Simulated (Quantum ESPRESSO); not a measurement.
## Angle-resolved view of monolayer SiS2

Aim: the bands that angle-resolved photoemission would see on monolayer SiS2, and the vacuum level.

Main program and level: Quantum ESPRESSO 7.5; DFT, PBEsol, plane waves, ultrasoft GBRV pseudopotentials, scalar-relativistic.

**1. Set-up**

Symmetry: P2_1/c, No. 14, monoclinic system. Conventional cell: a = 6.424 Å, b = 7.947 Å, c = 5.880 Å, α = 90.00°, β = 104.07°, γ = 90.00°. Nearest to S lie 2 Si at 2.13 to 2.14 Å. Si has 4 S at 2.13 to 2.14 Å nearest. Farther neighbours and most contacts between anions are not listed.

**2. The crystal that the slab is cut from**

The crystal itself, as given and without relaxation, is the reference for what the surface changes.

Contents of scf.in:

```
&control
  calculation = 'scf'
  prefix = 'pes'
  outdir = './tmp'
  pseudo_dir = './pp'
  tprnfor = .true.
  tstress = .true.
/
&system
  ibrav = 0
  nat = 12
  ntyp = 2
  ecutwfc = 40.0
  ecutrho = 200.0
  occupations = 'smearing'
  nbnd = 36
  smearing = 'fd'
  degauss = 0.00147
/
&electrons
  conv_thr = 7.2e-08
  mixing_beta = 0.5
  electron_maxstep = 120
/
ATOMIC_SPECIES
S 32.0600 s_pbesol_v1.4.uspp.F.UPF
Si 28.0850 si_pbesol_v1.uspp.F.UPF
CELL_PARAMETERS angstrom
 6.423978612 0.000000000 0.000000000
 0.000000000 7.946856210 0.000000000
 -1.429805904 0.000000000 5.703070426
ATOMIC_POSITIONS crystal
S 0.242265230 0.353564990 0.984164080
S 0.757734770 0.853564990 0.515835920
S 0.757734770 0.646435010 0.015835920
S 0.242265230 0.146435010 0.484164080
S 0.221382260 0.896777650 0.014379410
S 0.778617740 0.396777650 0.485620590
S 0.778617740 0.103222350 0.985620590
S 0.221382260 0.603222350 0.514379410
Si 0.116593410 0.135469060 0.112568780
Si 0.883406590 0.635469060 0.387431220
Si 0.883406590 0.864530940 0.887431220
Si 0.116593410 0.364530940 0.612568780
K_POINTS automatic
4 4 4 0 0 0
```

Run with:

```sh
$ OMP_NUM_THREADS=1 mpirun -n 4 pw.x -nk 4 -in scf.in > scf.out
```

The log of the run:

```text
Program PWSCF v.7.5 starts

     This program is part of the open-source Quantum ESPRESSO suite
     for quantum simulation of materials; please cite
         "P. Giannozzi et al., J. Phys.:Condens. Matter 21 395502 (2009);
         "P. Giannozzi et al., J. Phys.:Condens. Matter 29 465901 (2017);
         "P. Giannozzi et al., J. Chem. Phys. 152 154105 (2020);
          URL
     in publications or presentations arising from this work. More details at

     Parallel version (MPI & OpenMP), running on       4 processor cores
     Number of MPI processes:                 4
     Threads/MPI process:                     1

     MPI processes distributed on     1 nodes
     304982 MiB available memory on the printing compute node when the environment starts

     Current dimensions of program PWSCF are:
     Max number of different atomic species (ntypx) = 10
     Max number of k-points (npk) =  40000
     Max angular momentum in pseudopotentials (lmaxx) =  4
     Message from routine setup:
     using ibrav=0 with symmetry is DISCOURAGED, use correct ibrav instead

     K-points division:     npool     =       4
     Subspace diagonalization in iterative solution of the eigenvalue problem:
     a serial algorithm will be used

     G-vector sticks info
     --------------------
     sticks:   dense  smooth     PW     G-vecs:    dense   smooth      PW
     Sum        2909    2325    671                93841    67175   10483

     Using Slab Decomposition

     bravais-lattice index     =            0
     lattice parameter (alat)  =      12.1396  a.u.
     unit-cell volume          =    1964.7386 (a.u.)^3
     number of atoms/cell      =           12
     number of atomic types    =            2
     number of electrons       =        64.00
     number of Kohn-Sham states=           36
     kinetic-energy cutoff     =      40.0000  Ry
     charge density cutoff     =     200.0000  Ry
     scf convergence threshold =      7.2E-08
     mixing beta               =       0.5000
     number of iterations used =            8  plain     mixing
     Exchange-correlation= SLA  PW   PSX  PSC
                           (   1   4  10   8   0   0   0)

     celldm(1)=  12.139560  celldm(2)=   0.000000  celldm(3)=   0.000000
     celldm(4)=   0.000000  celldm(5)=   0.000000  celldm(6)=   0.000000

     crystal axes: (cart. coord. in units of alat)
               a(1) = (   1.000000   0.000000   0.000000 )
               a(2) = (   0.000000   1.237061   0.000000 )
               a(3) = (  -0.222573   0.000000   0.887779 )

     reciprocal axes: (cart. coord. in units 2 pi/alat)
               b(1) = (  1.000000 -0.000000  0.250708 )
               b(2) = (  0.000000  0.808367 -0.000000 )
               b(3) = (  0.000000  0.000000  1.126407 )

     PseudoPot. # 1 for S  read from file:
     ./pp/s_pbesol_v1.4.uspp.F.UPF
     Pseudo is Ultrasoft + core correction, Zval =  6.0
     Generated by new atomic code, or converted to UPF format
     Using radial grid of  907 points,  6 beta functions with:
                l(1) =   0
                l(2) =   0
                l(3) =   1
                l(4) =   1
                l(5) =   2
                l(6) =   2
     Q(r) pseudized with  8 coefficients,  rinner =    1.300   1.300   1.300
                                                       1.300   1.300

     PseudoPot. # 2 for Si read from file:
     ./pp/si_pbesol_v1.uspp.F.UPF
     Pseudo is Ultrasoft + core correction, Zval =  4.0
     Generated by new atomic code, or converted to UPF format
     Using radial grid of  899 points,  6 beta functions with:
                l(1) =   0
                l(2) =   0
                l(3) =   1
                l(4) =   1
                l(5) =   2
                l(6) =   2
     Q(r) pseudized with  8 coefficients,  rinner =    0.900   0.900   0.900
                                                       0.900   0.900

     atomic species   valence    mass     pseudopotential
     S                 6.00    32.06000     S ( 1.00)
     Si                4.00    28.08500     Si( 1.00)

      4 Sym. Ops., with inversion, found ( 2 have fractional translation)

   Cartesian axes

     site n.     atom                  positions (alat units)
         1        S      tau(   1) = (   0.0232166   0.4373816   0.8737198  )
         2        S      tau(   2) = (   0.6429235   1.0559123   0.4579481  )
         3        S      tau(   3) = (   0.7542101   0.7996798   0.0140588  )
         4        S      tau(   4) = (   0.1345032   0.1811491   0.4298305  )
         5        S      tau(   5) = (   0.2181818   1.1093690   0.0127657  )
         6        S      tau(   6) = (   0.6705316   0.4908383   0.4311235  )
         7        S      tau(   7) = (   0.5592449   0.1276924   0.8750128  )
         8        S      tau(   8) = (   0.1068952   0.7462231   0.4566550  )
         9        Si     tau(   9) = (   0.0915386   0.1675835   0.0999361  )
        10        Si     tau(  10) = (   0.7971748   0.7861143   0.3439531  )
        11        Si     tau(  11) = (   0.6858881   1.0694779   0.7878424  )
        12        Si     tau(  12) = (  -0.0197480   0.4509472   0.5438254  )

     number of k points=    30  Fermi-Dirac smearing, width (Ry)=  0.0015
                       cart. coord. in units 2pi/alat
        k(    1) = (   0.0000000   0.0000000   0.0000000), wk =   0.0312500
        k(    2) = (   0.0000000   0.0000000   0.2816018), wk =   0.0625000
        k(    3) = (   0.0000000   0.0000000  -0.5632035), wk =   0.0312500
        k(    4) = (   0.0000000   0.2020918   0.0000000), wk =   0.0625000
        k(    5) = (   0.0000000   0.2020918   0.2816018), wk =   0.1250000
        k(    6) = (   0.0000000   0.2020918  -0.5632035), wk =   0.0625000
        k(    7) = (   0.0000000  -0.4041836   0.0000000), wk =   0.0312500
        k(    8) = (   0.0000000  -0.4041836   0.2816018), wk =   0.0625000
        k(    9) = (   0.0000000  -0.4041836  -0.5632035), wk =   0.0312500
        k(   10) = (   0.2500000   0.0000000   0.0626770), wk =   0.0625000
        k(   11) = (   0.2500000   0.0000000   0.3442788), wk =   0.0625000
        k(   12) = (   0.2500000   0.0000000  -0.5005265), wk =   0.0625000
        k(   13) = (   0.2500000   0.0000000  -0.2189247), wk =   0.0625000
        k(   14) = (   0.2500000   0.2020918   0.0626770), wk =   0.1250000
        k(   15) = (   0.2500000   0.2020918   0.3442788), wk =   0.1250000
        k(   16) = (   0.2500000   0.2020918  -0.5005265), wk =   0.1250000
[...]
k(   23) = (  -0.5000000   0.0000000   0.1562477), wk =   0.0625000
[...]
iteration # 10     ecut=    40.00 Ry     beta= 0.50
     Davidson diagonalization with overlap
     ethr =  1.36E-10,  avg # of iterations =  3.0

     total cpu time spent up to now is       43.0 secs

     End of self-consistent calculation

          k = 0.0000 0.0000 0.0000 (  8397 PWs)   bands (ev):

   -11.5873 -10.7221 -10.4360  -9.3173  -9.1018  -9.0504  -9.0344  -8.7749
    -5.3487  -4.0127  -2.8679  -2.8524  -1.7260  -1.6145  -1.5757  -1.2207
    -1.1548  -0.9258   0.2823   0.3119   0.4545   0.6567   0.9271   1.1425
     1.4513   1.8237   2.0522   2.0769   2.3219   2.3592   2.4142   2.4421
     5.7923   6.6254   6.6329   6.6709

          k = 0.0000 0.0000 0.2816 (  8400 PWs)   bands (ev):

   -11.4525 -10.8202 -10.2815  -9.3476  -9.3276  -9.1292  -9.0683  -8.8684
    -4.9327  -3.6747  -3.2848  -2.8884  -1.9506  -1.7447  -1.2777  -1.2170
    -0.8291  -0.5544   0.1687   0.3264   0.3757   0.5649   0.9637   1.1930
     1.2386   1.7194   1.9346   2.1259   2.2004   2.2326   2.3281   2.3324
     6.1892   6.3131   6.6589   6.9132

          k = 0.0000 0.0000-0.5632 (  8388 PWs)   bands (ev):

   -11.1217 -11.1217  -9.8648  -9.8648  -9.2979  -9.2979  -8.9844  -8.9844
    -4.0937  -4.0937  -3.1663  -3.1663  -1.8588  -1.8588  -1.0365  -1.0365
    -0.5091  -0.5091   0.1803   0.1803   0.4046   0.4046   0.8562   0.8562
     1.1953   1.1953   2.1238   2.1238   2.2802   2.2802   2.3818   2.3818
     5.9613   5.9613   6.8701   6.8701

          k = 0.0000 0.2021 0.0000 (  8398 PWs)   bands (ev):

   -11.5155 -10.9983 -10.1347  -9.4440  -9.1104  -9.0610  -8.9744  -8.7998
    -5.1957  -4.3036  -2.8006  -2.7284  -1.8158  -1.7248  -1.4778  -1.0951
    -0.9679  -0.8652  -0.0131   0.2349   0.4412   0.8357   1.0774   1.0927
     1.3500   1.8016   1.8809   1.9693   2.2421   2.2634   2.4069   2.4518
     5.9588   6.8039   6.8555   6.8663

          k = 0.0000 0.2021 0.2816 (  8390 PWs)   bands (ev):

[...]
6.3041   6.5301   6.8362   6.9395

          k = 0.0000 0.2021-0.5632 (  8392 PWs)   bands (ev):

[...]
6.1883   6.1883   6.9528   6.9529

          k = 0.0000-0.4042 0.0000 (  8414 PWs)   bands (ev):

[...]
6.3517   6.3517   7.0167   7.0167

          k = 0.0000-0.4042 0.2816 (  8404 PWs)   bands (ev):

[...]
6.5720   6.5720   6.8685   6.8685

          k = 0.0000-0.4042-0.5632 (  8388 PWs)   bands (ev):

[...]
6.6908   6.6908   6.7754   6.7754

          k = 0.2500 0.0000 0.0627 (  8384 PWs)   bands (ev):

[...]
6.0707   6.4940   6.6422   6.9033

          k = 0.2500 0.0000 0.3443 (  8388 PWs)   bands (ev):

[...]
6.2402   6.2995   6.4923   7.0792

          k = 0.2500 0.0000-0.5005 (  8394 PWs)   bands (ev):

[...]
5.9114   5.9823   6.5298   6.6454

          k = 0.2500 0.0000-0.2189 (  8394 PWs)   bands (ev):

[...]
6.0013   6.2933   6.5271   6.7606

          k = 0.2500 0.2021 0.0627 (  8391 PWs)   bands (ev):

[...]
6.2013   6.7386   6.8593   6.9323

          k = 0.2500 0.2021 0.3443 (  8388 PWs)   bands (ev):

[...]
6.3007   6.5305   6.7231   7.0032

          k = 0.2500 0.2021-0.5005 (  8402 PWs)   bands (ev):

[...]
6.1328   6.2051   6.5637   6.6951

          k = 0.2500 0.2021-0.2189 (  8392 PWs)   bands (ev):

[...]
k = 0.2500-0.4042 0.0627 (  8414 PWs)   bands (ev):

[...]
k = 0.2500-0.4042 0.3443 (  8382 PWs)   bands (ev):

[...]
k = 0.2500-0.4042-0.5005 (  8398 PWs)   bands (ev):

[...]
k = 0.2500-0.4042-0.2189 (  8380 PWs)   bands (ev):

[...]
k =-0.5000 0.0000-0.1254 (  8376 PWs)   bands (ev):

[...]
k =-0.5000 0.0000 0.1562 (  8382 PWs)   bands (ev):

[...]
5.8972   6.2354   6.5152   6.7931

          k =-0.5000 0.0000-0.6886 (  8400 PWs)   bands (ev):

[...]
5.9435   5.9435   6.2104   6.2104

          k =-0.5000 0.2021-0.1254 (  8398 PWs)   bands (ev):

[...]
6.2056   6.7762   6.8136   7.2454

          k =-0.5000 0.2021 0.1562 (  8395 PWs)   bands (ev):

[...]
6.0740   6.3131   6.7064   6.8497

          k =-0.5000 0.2021-0.6886 (  8408 PWs)   bands (ev):

[...]
6.1521   6.1521   6.3101   6.3101

          k =-0.5000-0.4042-0.1254 (  8380 PWs)   bands (ev):

[...]
6.7160   6.7160   6.9462   6.9462

          k =-0.5000-0.4042 0.1562 (  8384 PWs)   bands (ev):

   -11.1787 -11.1787  -9.8384  -9.8384  -9.2010  -9.2010  -8.9841  -8.9841
    -4.4844  -4.4844  -2.6935  -2.6935  -1.7220  -1.7220  -1.2098  -1.2098
    -0.8047  -0.8047  -0.0655  -0.0655   0.7764   0.7764   0.9687   0.9687
     1.3791   1.3791   1.7724   1.7724   2.1683   2.1683   2.5638   2.5638
     6.4432   6.4432   6.6530   6.6531

          k =-0.5000-0.4042-0.6886 (  8432 PWs)   bands (ev):

   -11.0819 -11.0819  -9.9009  -9.9009  -9.2690  -9.2690  -9.0569  -9.0569
    -4.1114  -4.1114  -3.0821  -3.0821  -1.6455  -1.6455  -1.0051  -1.0051
    -0.9462  -0.9462   0.3258   0.3258   0.4298   0.4298   0.7572   0.7572
     1.5451   1.5451   1.8643   1.8643   2.3040   2.3040   2.6162   2.6162
     6.4080   6.4080   6.6776   6.6776

     the Fermi energy is     5.0413 ev

!    total energy              =    -230.90957856 Ry
     estimated scf accuracy    <          8.9E-10 Ry
     smearing contrib. (-TS)   =       0.00000000 Ry
     internal energy E=F+TS    =    -230.90957856 Ry

     The total energy is F=E-TS. E is the sum of the following terms:
     one-electron contribution =     -30.72543320 Ry
     hartree contribution      =      40.81587808 Ry
     xc contribution           =     -84.11548967 Ry
     ewald contribution        =    -156.88453377 Ry

     convergence has been achieved in  10 iterations

     Forces acting on atoms (cartesian axes, Ry/au):

     atom    1 type  1   force =     0.00304612    0.00463367    0.00327121
     atom    2 type  1   force =    -0.00304612    0.00463367   -0.00327121
     atom    3 type  1   force =    -0.00304612   -0.00463367   -0.00327121
     atom    4 type  1   force =     0.00304612   -0.00463367    0.00327121
     atom    5 type  1   force =     0.00688865   -0.00397246    0.00115998
     atom    6 type  1   force =    -0.00688865   -0.00397246   -0.00115998
     atom    7 type  1   force =    -0.00688865    0.00397246   -0.00115998
     atom    8 type  1   force =     0.00688865    0.00397246    0.00115998
     atom    9 type  2   force =    -0.00149021    0.00009333   -0.00159623
     atom   10 type  2   force =     0.00149021    0.00009333    0.00159623
     atom   11 type  2   force =     0.00149021   -0.00009333    0.00159623
     atom   12 type  2   force =    -0.00149021   -0.00009333   -0.00159623

     Total force =     0.021053     Total SCF correction =     0.000029

     Computing stress (Cartesian axis) and pressure

          total   stress  (Ry/bohr**3)                   (kbar)     P=        3.47
   0.00004209   0.00000000   0.00002131            6.19        0.00        3.13
   0.00000000   0.00003249   0.00000000            0.00        4.78        0.00
   0.00002131   0.00000000  -0.00000383            3.13        0.00       -0.56

     XML data file, charge density, pseudopotentials, collected wavefunctions

     Called by init_run:

     Called by electrons:

     Called by c_bands:

     Called by *egterg:

     Called by h_psi:
                                        0.00s GPU  (     481 calls)

     General routines

     Parallel routines

=------------------------------------------------------------------------------=
   JOB DONE.
=------------------------------------------------------------------------------=
```

Elapsed: 47 s, on 4 MPI ranks of Intel Xeon 6975P-C (Granite Rapids), shared host; 3.1 min of CPU time.

Numbers from this step:

```
free energy       : -3141.6849 eV
Fermi energy      : 5.041 eV
pressure          : 0.3470 GPa
gap on the k-mesh : 3.176 eV
```

At this level the gap is 3.18 eV on the k-mesh of the self-consistent run, which can miss the band edges.

[end of part 1 of 6]

[Logs are printed without paths, hosts, clocks, repeated set-up lines and the standing remarks that a program may print on its own settings, such as how far it seeks lower states.]

[Hosts, paths, dates, database ids (printed as entryN), source tags and the programs' standing remarks are cut or masked in the printed files.]

[Maps of the electrostatic potential energy from the unnamed code leave out the sawtooth potential of an applied field or a dipole correction, so their vacuum need not be flat; work functions include it.]
